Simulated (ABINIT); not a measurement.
# CaF2 (Fluorite): G0W0 in ABINIT against the bands in the self-energy

Wanted: the cheapest bands in the self-energy that holds the gap of CaF2 (Fluorite).

Program: ABINIT 10.8.3. Level of theory: PBE and many-body steps on it, plane waves. Results are calculated unless marked as measured.

### Step 1. Starting point

The structure is cubic, space group Fm-3m (No. 225). Conventional cell: a = 5.462 Å, b = 5.462 Å, c = 5.462 Å, α = 90.00°, β = 90.00°, γ = 90.00°. Ca has 8 F at 2.37 Å nearest. Nearest to F lie 4 Ca at 2.37 Å. Farther neighbours and most contacts between anions are not listed.

The cell and positions come from the Crystallography Open Database and are kept as given unless a step says otherwise.

### Step 2. Screening, 4×4×4 mesh, 273 bands, screening to 272.1 eV

This step: ABINIT 10.8.3; RPA screening on PBE, plane waves, norm-conserving pseudopotentials.

The RPA dielectric matrix is built and inverted for each q.

File run.abi:

```
acell 3*1.0 Angstrom
rprim 
  0.000000000000 2.731000000000 2.731000000000
  2.731000000000 0.000000000000 2.731000000000
  2.731000000000 2.731000000000 -0.000000000000
ntypat 2
znucl 20 9
natom 3
typat 1 2 2
xred 
  0.000000000000 0.000000000000 0.000000000000
  0.250000000000 0.250000000000 0.250000000000
  0.750000000000 0.750000000000 0.750000000000
pp_dirpath "pseudos"
pseudos "Ca.upf, F.upf"
ecut 36
ngkpt 4 4 4
nshiftk 1
shiftk 0 0 0
kptopt 1
chksymbreak 0
istwfk *1
occopt 1
irdwfk 1
optdriver 3
nband 273
ecuteps 10
inclvkb 2
awtr 1
symchi 1
indata_prefix "in"
outdata_prefix "out"
tmpdata_prefix "tmp"
```

On the command line:

```bash
> OMP_NUM_THREADS=1 mpirun -n 8 abinit run.abi > log
```

Output:

```text
.Version 10.8.3 of ABINIT. v10.8.2 released Aug 2026.

 Symmetries : space group Fm -3 m (#225); Bravais cF (face-center cubic)
[... echo of the input left out ...]
== DATASET  1 ==================================================================
-   mpi_nproc: 8, omp_nthreads: 1 (-1 if OMP is not activated)

--- !DatasetInfo
iteration_state: {dtset: 1, }
dimensions: {natom: 3, nkpt: 8, mband: 273, nsppol: 1, nspinor: 1, nspden: 1, mpw: 2874, }
cutoff_energies: {ecut:  36.0, pawecutdg:  -1.0, }
electrons: {nelect:   2.40000000E+01, charge:   0.00000000E+00, occopt:   1.00000000E+00, tsmear:   1.00000000E-02, }

 SCREENING: Calculation of the susceptibility and dielectric matrices

 Based on a program developped by R.W. Godby, V. Olevano, G. Onida, and L. Reining.
 Incorporated in ABINIT by V. Olevano, G.-M. Rignanese, and M. Torrent.
.Using double precision arithmetic ; gwpc =  8

[... cell and pseudopotentials left out ...]
--------------------------------------------------------------------------------

 ==== K-mesh for the wavefunctions ====
 Number of points in the irreducible wedge :     8
[... list of points left out ...]
 Together with 48 symmetry operations and time-reversal symmetry
 yields    64 points in the full Brillouin Zone.

 ==== Q-mesh for the screening function ====
 Number of points in the irreducible wedge :     8
[... list of points left out ...]
 Together with 48 symmetry operations and time-reversal symmetry
 yields    64 points in the full Brillouin Zone.

 setmesh: FFT mesh size selected  =    30x   30x   30
          total number of points  =        27000

 vcoul_init : cutoff-mode = AUXILIARY_FUNCTION
 q-points for optical limit:   1
     1)      0.000010    0.000020    0.000030

- screening: taking advantage of time-reversal symmetry
- Maximum band index for partially occupied states nbvw = 12
- Remaining bands to be divided among processors   nbcw = 261
- Number of bands treated by each node ~32

 Number of electrons calculated from density =   24.0000; Expected =   24.0000
 average of density, n =  0.087301
 r_s =    1.3984
 omega_plasma =   28.5013 [eV]

 calculating chi0 at frequencies [eV] :
  1    0.000000E+00    0.000000E+00
  2    0.000000E+00    2.850135E+01

--------------------------------------------------------------------------------
  q-point number  1        q = ( 0.000000, 0.000000, 0.000000) [r.l.u.]
--------------------------------------------------------------------------------
[... chi0 elements left out ...]
 For q-point:  0.000010 0.000020 0.000030
  dielectric constant =   2.1769
  dielectric constant without local fields =   2.3659

  Average fulfillment of the sum rule on Im[epsilon] for q-point    1 :     83.00  [%]
[... wings left out ...]
  q-point number  2        q = ( 0.250000, 0.000000, 0.000000) [r.l.u.]
--------------------------------------------------------------------------------
[... chi0 elements left out ...]
  Average fulfillment of the sum rule on Im[epsilon] for q-point    2 :     87.44  [%]

 [... 6 further q-points ...]
```

Run time: 53 s. Hardware: 8 MPI ranks of Arm Neoverse V2, shared host; peak memory 2.1 GiB; 7 min of CPU time.

This step gave:

```
ε∞ with local fields, on this mesh, along the program's q direction : 2.177
the same without local fields                                       : 2.366
plasma frequency                                                    : 28.50 eV
plane waves in the screening matrix                                 : 411
```

Local fields lower ε∞ by 8 %. On a Γ-centred mesh this coarse the value itself is usually too large, while a short band sum pulls it down.

### Step 3. 20 bands

This step: G0W0 on PBE, plane waves, norm-conserving pseudopotentials.

Edit run.abi of step 2 so:

```diff
@@ -24,8 +24,17 @@
 irdwfk 1
-optdriver 3
-nband 273
+optdriver 4
+nband 20
+gwcalctyp 0
+ecutsigx 36
+symsigma 1
+nkptgw 2
+kptgw 
+  0.5000000000 0.5000000000 0.0000000000
+  0.0000000000 0.0000000000 0.0000000000
+bdgw 
+  10 14
+  10 15
 ecuteps 10
-inclvkb 2
-awtr 1
-symchi 1
+irdscr 1
+ppmodel 1
 indata_prefix "in"
```

Output:

```text
.Version 10.8.3 of ABINIT. v10.8.2 released Aug 2026.

 Symmetries : space group Fm -3 m (#225); Bravais cF (face-center cubic)
[... echo of the input left out ...]
== DATASET  1 ==================================================================
-   mpi_nproc: 8, omp_nthreads: 1 (-1 if OMP is not activated)

--- !DatasetInfo
iteration_state: {dtset: 1, }
dimensions: {natom: 3, nkpt: 8, mband: 20, nsppol: 1, nspinor: 1, nspden: 1, mpw: 2874, }
cutoff_energies: {ecut:  36.0, pawecutdg:  -1.0, }
electrons: {nelect:   2.40000000E+01, charge:   0.00000000E+00, occopt:   1.00000000E+00, tsmear:   1.00000000E-02, }

 SIGMA: Calculation of the GW corrections

 Based on a program developped by R.W. Godby, V. Olevano, G. Onida, and L. Reining.
 Incorporated in ABINIT by V. Olevano, G.-M. Rignanese, and M. Torrent.
.Using double precision arithmetic ; gwpc =  8

[... cell and pseudopotentials left out ...]
--------------------------------------------------------------------------------

 ==== K-mesh for the wavefunctions ====
 Number of points in the irreducible wedge :     8
[... list of points left out ...]
 Together with 48 symmetry operations and time-reversal symmetry
 yields    64 points in the full Brillouin Zone.

 ==== Q-mesh for screening function ====
 Number of points in the irreducible wedge :     8
[... list of points left out ...]
 Together with 48 symmetry operations and time-reversal symmetry
 yields    64 points in the full Brillouin Zone.

 vcoul_init : cutoff-mode = AUXILIARY_FUNCTION
 q-points for optical limit:   1
     1)      0.000010    0.000020    0.000030
 setmesh: FFT mesh size selected  =    40x   40x   40
          total number of points  =        64000

 Number of electrons calculated from density =   24.0000; Expected =   24.0000
 average of density, n =  0.087301
 r_s =    1.3984
 omega_plasma =   28.5013 [eV]

 === KS Band Gaps ===
  >>>> For spin  1
   Minimum direct gap =   7.5850 [eV], located at k-point      :   0.0000  0.0000  0.0000
   Fundamental gap    =   7.3322 [eV], Top of valence bands at :   0.5000  0.5000  0.0000
                                       Bottom of conduction at :   0.0000  0.0000  0.0000
 SIGMA fundamental parameters:
 PLASMON POLE MODEL  1
 number of plane-waves for SigmaX                 2741
 number of plane-waves for SigmaC and W            411
 number of plane-waves for wavefunctions          2741
 number of bands                                    20
 number of independent spin polarizations            1
 number of spinorial components                      1
 number of k-points in IBZ                           8
 number of q-points in IBZ                           8
 number of symmetry operations                      48
 number of k-points in BZ                           64
 number of q-points in BZ                           64
 number of frequencies for dSigma/dE                 9
 frequency step for dSigma/dE [eV]                0.25
 number of omega for Sigma on real axis              0
 max omega for Sigma on real axis  [eV]           0.00
 zcut for avoiding poles [eV]                     0.10

 EPSILON^-1 parameters (SCR file):
 dimension of the eps^-1 matrix on file            411
 dimension of the eps^-1 matrix used               411
 number of plane-waves for wavefunctions          2741
 number of bands                                   273
 number of q-points in IBZ                           8
 number of frequencies                               2
 number of real frequencies                          1
 number of imag frequencies                          1

 matrix elements of self-energy operator (all in [eV])

 Perturbative Calculation

--- !SelfEnergy_ee
iteration_state: {dtset: 1, }
kpoint     : [   0.500,    0.500,    0.000, ]
spin       : 1
KS_gap     :    8.145
QP_gap     :   12.411
Delta_QP_KS:    4.266
data: !SigmaeeData |
     Band     E0 <VxcDFT>   SigX SigC(E0)      Z dSigC/dE  Sig(E)    E-E0       E
       10   0.851 -22.573 -30.056   6.371   0.823  -0.215 -23.489  -0.916  -0.065
       11   0.851 -22.573 -30.056   6.371   0.823  -0.215 -23.489  -0.916  -0.065
       12   1.210 -23.182 -30.691   6.491   0.823  -0.215 -24.020  -0.838   0.372
       13   9.354 -13.312  -7.380  -2.080   0.890  -0.124  -9.884   3.428  12.782
       14  10.751 -15.901  -8.397  -2.405   0.888  -0.126 -11.373   4.528  15.279

--- !SelfEnergy_ee
iteration_state: {dtset: 1, }
kpoint     : [   0.000,    0.000,    0.000, ]
spin       : 1
KS_gap     :    7.585
QP_gap     :   10.387
Delta_QP_KS:    2.802
data: !SigmaeeData |
     Band     E0 <VxcDFT>   SigX SigC(E0)      Z dSigC/dE  Sig(E)    E-E0       E
       10   0.957 -22.744 -30.279   6.417   0.824  -0.214 -23.665  -0.921   0.036
       11   0.957 -22.744 -30.279   6.417   0.824  -0.214 -23.665  -0.921   0.036
       12   0.957 -22.744 -30.279   6.417   0.824  -0.214 -23.665  -0.921   0.036
       13   8.542  -9.286  -5.096  -2.107   0.903  -0.108  -7.405   1.881  10.423
       14  10.399 -14.763  -7.258  -2.504   0.891  -0.123 -10.309   4.454  14.854
       15  10.399 -14.763  -7.258  -2.504   0.891  -0.123 -10.309   4.454  14.854

== END DATASET(S) ==============================================================
================================================================================

 -outvars: echo values of variables after computation  --------
           etotal      0.0000000000E+00
            nband          20
             nkpt           8
          spgroup         225
 [... the other variables as echoed above ...]

 Calculation completed.
```

Elapsed: 4.5 s, on 8 MPI ranks; peak memory 1.6 GiB.

Numbers from this step:

| Property | Result |
| --- | --- |
| G0W0 gap on the points computed | 10.05 eV |
| starting gap on the mesh | 7.332 eV |
| k of the valence top | 0.5, 0.5, 0 |
| k of the conduction bottom | 0, 0, 0 |
| Z at the valence top | 0.823 |
| Z at the conduction bottom | 0.903 |
| least direct G0W0 gap on the computed points | 10.39 eV |

### Step 4. 35 bands

Edit run.abi of step 3 so:

```diff
@@ -25,3 +25,3 @@
 optdriver 4
-nband 20
+nband 35
 gwcalctyp 0
```

Output:

```text
.Version 10.8.3 of ABINIT. v10.8.2 released Aug 2026.

 Symmetries : space group Fm -3 m (#225); Bravais cF (face-center cubic)
[... echo of the input left out ...]
== DATASET  1 ==================================================================
-   mpi_nproc: 8, omp_nthreads: 1 (-1 if OMP is not activated)

--- !DatasetInfo
iteration_state: {dtset: 1, }
dimensions: {natom: 3, nkpt: 8, mband: 35, nsppol: 1, nspinor: 1, nspden: 1, mpw: 2874, }
cutoff_energies: {ecut:  36.0, pawecutdg:  -1.0, }
electrons: {nelect:   2.40000000E+01, charge:   0.00000000E+00, occopt:   1.00000000E+00, tsmear:   1.00000000E-02, }

 SIGMA: Calculation of the GW corrections

 Based on a program developped by R.W. Godby, V. Olevano, G. Onida, and L. Reining.
 Incorporated in ABINIT by V. Olevano, G.-M. Rignanese, and M. Torrent.
.Using double precision arithmetic ; gwpc =  8

[... cell and pseudopotentials left out ...]
--------------------------------------------------------------------------------

 ==== K-mesh for the wavefunctions ====
 Number of points in the irreducible wedge :     8
[... list of points left out ...]
 Together with 48 symmetry operations and time-reversal symmetry
 yields    64 points in the full Brillouin Zone.

 ==== Q-mesh for screening function ====
 Number of points in the irreducible wedge :     8
[... list of points left out ...]
 Together with 48 symmetry operations and time-reversal symmetry
 yields    64 points in the full Brillouin Zone.

 vcoul_init : cutoff-mode = AUXILIARY_FUNCTION
 q-points for optical limit:   1
     1)      0.000010    0.000020    0.000030
 setmesh: FFT mesh size selected  =    40x   40x   40
          total number of points  =        64000

 Number of electrons calculated from density =   24.0000; Expected =   24.0000
[...]
number of omega for Sigma on real axis              0
 max omega for Sigma on real axis  [eV]           0.00
 zcut for avoiding poles [eV]                     0.10

 EPSILON^-1 parameters (SCR file):
 dimension of the eps^-1 matrix on file            411
 dimension of the eps^-1 matrix used               411
 number of plane-waves for wavefunctions          2741
 number of bands                                   273
 number of q-points in IBZ                           8
 number of frequencies                               2
 number of real frequencies                          1
 number of imag frequencies                          1

 matrix elements of self-energy operator (all in [eV])

 Perturbative Calculation

--- !SelfEnergy_ee
iteration_state: {dtset: 1, }
kpoint     : [   0.500,    0.500,    0.000, ]
spin       : 1
KS_gap     :    8.145
QP_gap     :   12.288
Delta_QP_KS:    4.143
data: !SigmaeeData |
     Band     E0 <VxcDFT>   SigX SigC(E0)      Z dSigC/dE  Sig(E)    E-E0       E
       10   0.851 -22.573 -30.056   5.867   0.818  -0.222 -23.895  -1.323  -0.472
       11   0.851 -22.573 -30.056   5.867   0.818  -0.222 -23.895  -1.323  -0.472
       12   1.210 -23.182 -30.691   5.987   0.818  -0.223 -24.427  -1.244  -0.035
[...]
--- !SelfEnergy_ee
iteration_state: {dtset: 1, }
kpoint     : [   0.000,    0.000,    0.000, ]
spin       : 1
KS_gap     :    7.585
QP_gap     :   10.200
Delta_QP_KS:    2.615
data: !SigmaeeData |
     Band     E0 <VxcDFT>   SigX SigC(E0)      Z dSigC/dE  Sig(E)    E-E0       E
[...]
14  10.399 -14.763  -7.258  -3.163   0.881  -0.135 -10.937   3.826  14.225
       15  10.399 -14.763  -7.258  -3.163   0.881  -0.135 -10.937   3.826  14.225

== END DATASET(S) ==============================================================
================================================================================

 -outvars: echo values of variables after computation  --------
           etotal      0.0000000000E+00
            nband          35
             nkpt           8
          spgroup         225
 [... the other variables as echoed above ...]

 Calculation completed.
```

The job ended after 5.9 s (8 MPI ranks; peak memory 1.6 GiB).

Numbers from this step:

```
G0W0 gap on the points computed              : 9.851 eV
starting gap on the mesh                     : 7.332 eV
k of the valence top                         : 0.5, 0.5, 0
k of the conduction bottom                   : 0, 0, 0
Z at the valence top                         : 0.818
Z at the conduction bottom                   : 0.893
least direct G0W0 gap on the computed points : 10.20 eV
```

(Part 1 of 2 ends here.)

[Paths, hosts, dates, memory and timing lines, banners, echoed tables and standing remarks are left out of the program output.]

[Logs are printed without paths, hosts, clocks, repeated set-up lines and the standing remarks that a program may print on its own settings, such as how far it seeks lower states.]

[Runs of the session that timed out or met a known fault of the program may be left out.]

[Hosts, paths, dates, database ids (printed as entryN), source tags and the programs' standing remarks are cut or masked in the printed files.]

[G0W0 gaps are taken among the corrected bands and points alone; a level outside them can change the order at an edge.]

[Where the unnamed code stands beside ABINIT at settings called matched, ABINIT's density can come from a denser mesh and the files from another edition; pairs whose starting gaps differed by over 0.03 eV were left out, so agreement reads better than it is.]
